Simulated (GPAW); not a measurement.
# CdS (Hawleyite): what the settings do to the optical spectrum, part 2 of 2

How far do the settings move the optical read-outs of CdS (Hawleyite)?

GPAW 26.7.0; DFT, LDA, plane-wave PAW (GPAW data sets), scalar-relativistic, RPA, optical limit.

So far, electronic dielectric constant ε∞, mean over x, y and z (by symmetry where fewer were run): step 3 (dielectric function, RPA) 6.93.

## 7. Scissors of 1.6 eV

A scissors shift moves all empty bands up rigidly, as a cheap stand-in for the quasiparticle correction.

df.py reads:

```python
from gpaw.response.df import DielectricFunction

df = DielectricFunction('full.gpw', frequencies={'type': 'nonlinear', 'domega0': 0.03, 'omega2': 8},
                        ecut=50,
                        eta=0.15,
                        nbands=47,
                        eshift=1.6,
                        txt='df.txt')
for direction in ['x']:
    df.get_dielectric_function(xc='RPA', direction=direction, filename=f'df_{direction}.csv')
```

Started as:

```console
$ OMP_NUM_THREADS=1 python df.py
```

Log:

```text
Using integrator: PointIntegrator
NonLinearFrequencyDescriptor(from 0.000 to 57.067 eV, 482 points)
Nonperiodic BCs:  [False False False]
Using integrator: PointIntegrator
NonLinearFrequencyDescriptor(from 0.000 to 57.067 eV, 482 points)
Nonperiodic BCs:  [False False False]

Calculating chi0 body with:
    Ground state adapter containing:
    Number of spins: 1
    Number of kpoints: 1000
    Number of irreducible kpoints: 47
    Number of completely occupied states: 9
    Number of partially occupied states: 9

    Linear response parametrization:
    q_c: [0.0, 0.0, 0.0]
[...]
Calculating chi0 optical extensions with:
    Ground state adapter containing:
    Number of spins: 1
    Number of kpoints: 1000
    Number of irreducible kpoints: 47
    Number of completely occupied states: 9
    Number of partially occupied states: 9

    Linear response parametrization:
    Number of frequency points: 482
    Planewave cutoff: 50.0
    Number of bands: 47
    Number of planewaves: 51
    Broadening (eta): 0.15
Integrating chi0 head and wings.

Symmetries of q_c:
    Direct symmetries (Uq -> q): 24
    Indirect symmetries (TUq -> q): 24
In total 48 allowed symmetries.

47 groups of equivalent kpoints. 95.3% reduction.

Integral kind: spectral function wings
```

Wall time 23 s (1 thread of Arm Neoverse N1, shared host); peak memory 0.28 GiB.

Read-outs, printed or worked out from the files:

```
electronic dielectric constant ε∞, mean over x, y and z (by symmetry where fewer were run) : 5.120
main peak of Im epsilon, first axis                                                        : 7.430 eV
```

The Im ε has structure finer than the step of the table below, so its rows give means over 0.5 eV, whole bins alone (the curve runs from 0 to 14.0 eV). Peaks (eV: height): base run 0.85: 2.25, 1.63: 2.88, 3.64: 5.52, 4.07: 5.59, 5.82: 7.01, 7.50: 5.73; scissors of 1.6 eV 2.43: 2.25, 3.22: 2.92, 5.27: 5.55, 5.66: 5.62, 7.44: 7.03, 9.09: 5.78.

The runs together. Im ε against photon energy; means over each step:

```
photon energy (eV)  base run  scissors of 1.6 eV
               0.5     0.531              0.0241
               1.0      1.38              0.0557
               1.5      1.83               0.116
               2.0      1.80               0.393
               2.5      2.29                1.52
               3.0      3.21                1.54
               3.5      4.27                1.93
               4.0      4.92                2.20
               4.5      4.15                3.08
               5.0      4.94                3.92
               5.5      6.12                5.04
               6.0      6.36                4.32
               6.5      4.73                4.82
               7.0      4.80                5.80
               7.5      5.36                6.61
               8.0      4.72                5.02
               8.5      3.76                4.71
               9.0      2.55                5.37
               9.5      1.99                4.86
              10.0      1.65                4.16
              10.5      1.52                2.74
              11.0      1.43                2.15
              11.5      1.44                1.72
              12.0      1.19                1.56
              12.5      1.14                1.47
              13.0     0.952                1.48
              13.5     0.834                1.27
```

ε∞ goes from 6.93 to 5.12, at about the same cost with the bands' step included (this step alone took 23 s, against 24 s).

## 8. Scissors of 2 eV

Changes to df.py since step 7:

```diff
@@ -6,3 +6,3 @@
                         nbands=47,
-                        eshift=1.6,
+                        eshift=2.0,
                         txt='df.txt')
```

Started as:

```console
$ OMP_NUM_THREADS=1 python df.py
```

Log:

```text
Using integrator: PointIntegrator
NonLinearFrequencyDescriptor(from 0.000 to 57.067 eV, 482 points)
Nonperiodic BCs:  [False False False]
Using integrator: PointIntegrator
NonLinearFrequencyDescriptor(from 0.000 to 57.067 eV, 482 points)
Nonperiodic BCs:  [False False False]

Calculating chi0 body with:
    Ground state adapter containing:
    Number of spins: 1
    Number of kpoints: 1000
    Number of irreducible kpoints: 47
    Number of completely occupied states: 9
    Number of partially occupied states: 9

    Linear response parametrization:
    q_c: [0.0, 0.0, 0.0]
[...]
Calculating chi0 optical extensions with:
    Ground state adapter containing:
    Number of spins: 1
    Number of kpoints: 1000
    Number of irreducible kpoints: 47
    Number of completely occupied states: 9
    Number of partially occupied states: 9

    Linear response parametrization:
    Number of frequency points: 482
    Planewave cutoff: 50.0
    Number of bands: 47
    Number of planewaves: 51
    Broadening (eta): 0.15
Integrating chi0 head and wings.

Symmetries of q_c:
    Direct symmetries (Uq -> q): 24
    Indirect symmetries (TUq -> q): 24
In total 48 allowed symmetries.

47 groups of equivalent kpoints. 95.3% reduction.

Integral kind: spectral function wings
```

The job ended after 23 s (1 thread; peak memory 0.28 GiB).

Read-outs, printed or worked out from the files:

| Quantity | Value |
| --- | --- |
| electronic dielectric constant ε∞, mean over x, y and z (by symmetry where fewer were run) | 4.868 |
| main peak of Im epsilon, first axis | 7.830 eV |

The Im ε has structure finer than the step of the table below, so its rows give means over 0.5 eV, whole bins alone (the curve runs from 0 to 14.0 eV). Peaks (eV: height): base run 0.85: 2.25, 1.63: 2.88, 3.64: 5.52, 4.07: 5.59, 5.82: 7.01, 7.50: 5.73; scissors of 2 eV 2.86: 2.28, 3.64: 2.87, 5.66: 5.56, 6.07: 5.62, 7.85: 7.02, 9.48: 5.79.

The runs together. Table of Im ε by photon energy; means over each step:

```
photon energy (eV)  base run  scissors of 2 eV
               0.5     0.531            0.0177
               1.0      1.38            0.0390
               1.5      1.83            0.0716
               2.0      1.80             0.144
               2.5      2.29             0.616
               3.0      3.21              1.43
               3.5      4.27              1.86
               4.0      4.92              1.84
               4.5      4.15              2.32
               5.0      4.94              3.24
               5.5      6.12              4.30
               6.0      6.36              4.97
               6.5      4.73              4.20
               7.0      4.80              4.98
               7.5      5.36              6.18
               8.0      4.72              6.40
               8.5      3.76              4.77
               9.0      2.55              4.83
               9.5      1.99              5.41
              10.0      1.65              4.80
              10.5      1.52              3.84
              11.0      1.43              2.62
              11.5      1.44              2.04
              12.0      1.19              1.69
              12.5      1.14              1.55
              13.0     0.952              1.46
              13.5     0.834              1.47
```

ε∞ goes from 6.93 to 4.87, at about the same cost with the bands' step included (this step alone took 23 s, against 24 s).

## 9. Runs side by side

Times include the step that made the bands; memory is that of the last step alone.

Times are for 1 thread of Arm Neoverse N1, shared host. Results by setting:

```
no.                       run  electronic dielectric constant ε∞, mean over x, y and z (by symmetry where fewer were run)     time  memory (GiB)
  1  dielectric function, RPA                                                                                       6.930  3.2 min          0.28
  2        scissors of 0.4 eV                                                                                       6.263  3.2 min          0.28
  3        scissors of 0.8 eV                                                                                       5.789  3.2 min          0.28
  4        scissors of 1.2 eV                                                                                       5.421  3.2 min          0.28
  5        scissors of 1.6 eV                                                                                       5.120  3.2 min          0.28
  6          scissors of 2 eV                                                                                       4.868  3.1 min          0.28
```

## 10. Results

```json
{
 "electronic dielectric constant ε∞, mean over x, y and z (by symmetry where fewer were run) (RPA)": "6.93"
}
```

In words: ε∞ moves most in “scissors of 2 eV” (-30 %), “scissors of 1.6 eV” (-26 %) and “scissors of 1.2 eV” (-22 %). On the mesh the gap is 0.85 eV and the least direct gap 0.85 eV. Across the runs of step 9 the electronic dielectric constant ε∞, mean over x, y and z (by symmetry where fewer were run) runs from 4.87 (scissors of 2 eV) to 6.93 (dielectric function, RPA). Excitons and phonon-assisted transitions are missing; LDA gaps are as a rule too small, which pulls the onset down and ε∞ up. In this version of GPAW the matrix elements of the optical limit are incomplete, which can lower ε − 1 by up to a tenth where first-row anions or d states rule, and shift it by more in d metals. In the base run the sum runs over mesh points 0.19 Å⁻¹ apart with no interpolation, so peaks are partly noise of the mesh; over so small a direct gap single mesh points weigh heavily, so ε∞, n and their changes from run to run can be far off.

[Machine, clock and banner lines and Python warnings are left out of the logs.]

[Logs are printed without paths, hosts, clocks, repeated set-up lines and the standing remarks that a program may print on its own settings, such as how far it seeks lower states.]

[Hosts, paths, dates, database ids (printed as entryN), source tags and the programs' standing remarks are cut or masked in the printed files.]
